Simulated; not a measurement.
LiBr (Fm-3m): phonons and vibrational spectra. The structure is cubic, space group Fm-3m (No. 225). The conventional cell has a = 5.511 Å, b = 5.511 Å, c = 5.511 Å, α = 90.00°, β = 90.00°, γ = 90.00°. Li has 6 Br at 2.76 Å nearest. Nearest to Br lie 6 Li at 2.76 Å. Farther neighbours and most contacts between anions are not listed. The calculation used DFT PBE, scalar-relativistic, plane waves, PAW, with cutoff 420 eV, 6×6×6 k-mesh, fixed occupations in one of its runs. The space group after relaxation (within 0.01 Å) is Fm-3m. The volume per atom is 20.9 Å³, the gap on the k-mesh is 4.91 eV and the highest optical mode at the zone centre (no LO-TO term) is 141 cm⁻¹. The top of the zone-centre spectrum with the field is 321 cm⁻¹. The lowest optical zone-centre mode is 141 cm⁻¹ and the mean high-frequency dielectric constant is 3.41. The mean static dielectric constant is 17.7 and the largest Born charge (third of the trace) is 1.24 e. The imaginary modes at Γ (the only wavevector solved) are none. It took 3 runs, 5.9 s in all on 4 threads of Arm Neoverse V1, shared host (the runs of this entry). The structure is stable against zone-centre distortions, since no mode there is imaginary; other wavevectors were not solved, so zone-boundary instabilities are untested. Without the field, the optical modes at Γ form one degenerate level at 141 cm⁻¹. With the macroscopic field of the longitudinal modes the top of the zone-centre spectrum lies at 321 cm⁻¹, against 141 cm⁻¹ without it. These are harmonic frequencies at zero temperature: anharmonic shifts, linewidths and thermal expansion are left out.

```
Li Br
1.0
     0.00000    2.75561    2.75561
     2.75561    0.00000    2.75561
     2.75561    2.75561    0.00000
Li Br
1 1
Direct
  0.00000 0.00000 0.00000
  0.50000 0.50000 0.50000
```

[Logs are printed without paths, hosts, clocks, repeated set-up lines and the standing remarks that a program may print on its own settings, such as how far it seeks lower states.]

[Hosts, paths, dates, database ids (printed as entryN), source tags and the programs' standing remarks are cut or masked in the printed files.]
